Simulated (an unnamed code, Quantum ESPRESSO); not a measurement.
## WSi2 (001), C11b: biaxial strain and the free axis

A thin film takes the in-plane lattice of its substrate and is free along the normal. How do the free axis and the stress follow the misfit? The strained cell has c along the film normal; unstrained it is a = 3.2028 Å, b = 3.2028 Å, c = 7.8151 Å, α = 90.00°, β = 90.00°, γ = 90.00°, with 6 atoms.

Calculated with Quantum ESPRESSO 7.5, PBEsol, PseudoDojo 0.4.1 norm-conserving potentials, cutoff 1170 eV, Fermi–Dirac smearing 0.05 eV, k-mesh 14×14×6, no spin polarisation, no spin-orbit coupling.

Relaxed positions at 0 %:

```csv
atom,x,y,z
W,0.0000,0.0000,0.0000
W,0.5000,0.5000,0.5000
Si,0.0000,0.0000,0.3345
Si,0.0000,0.0000,0.6655
Si,0.5000,0.5000,0.8345
Si,0.5000,0.5000,0.1655
```

```
ε∥ (%)   a (Å)   c (Å)  ε⊥ (%)  σ (GPa, tension positive)
    −3  3.1067  7.9155   1.285                     −17.67
    −1  3.1708  7.8444   0.375                      −5.55
     0  3.2028  7.8151   0.000                      −0.01
     1  3.2348  7.7891  −0.333                       5.11
     2  3.2668  7.7648  −0.643                       9.80
     3  3.2989  7.7426  −0.928                      14.08
```

**Question.** A film of this kind shows the reflection with d = c/6 at 2θ = 71.847° (Cu Kα1, λ = 1.5406 Å). What are its in-plane strain and stress?

Least squares with y = y0 + y1 ε + y2 ε² (ε in %) gives ε⊥ = 0.003 + (−0.3665) ε + (0.0197) ε² and σ = −0.02 + (5.297) ε + (−0.198) ε² GPa. The linear terms put the ratio of free to applied strain at −0.366 and the biaxial modulus at 530 GPa.

Bragg's law gives c = 6λ/(2 sin θ) = 7.8776 Å, so ε⊥ = 0.799 %. Solving the quadratic for the root near zero gives ε∥ = −1.97 % and σ = −11.19 GPa. The run was made at −2 % and its stress is −11.44 GPa.

With c as the unique axis, zero normal stress gives ε⊥/ε∥ = −2C13/C33 for relaxed atoms, so 2C13/C33 is about 0.37.

The negative ε² term means that the crystal stiffens in compression and softens in tension.

The same fit over all rows at other levels or in other programs gives the strain ratio = −0.369 with PBEsol (unnamed code) and −0.370 with PBEsol (Quantum ESPRESSO, GBRV).

Measured cost of this study's runs, whether or not they are used above (cell relaxation, PBEsol, Si2W), on shared hosts:

| program | atoms | k-mesh | cutoff | hardware | runs | wall time |
| --- | --- | --- | --- | --- | --- | --- |
| unnamed code | 3 | 19×19×19 | 600 eV | 4 threads of Arm Neoverse V2 | 1 | 24 s |
| unnamed code | 6 | 14×14×6 | 600 eV | 4 threads of Arm Neoverse V2 | 7 | 13 to 31 s each |

[Logs are printed without paths, hosts, clocks, repeated set-up lines and the standing remarks that a program may print on its own settings, such as how far it seeks lower states.]
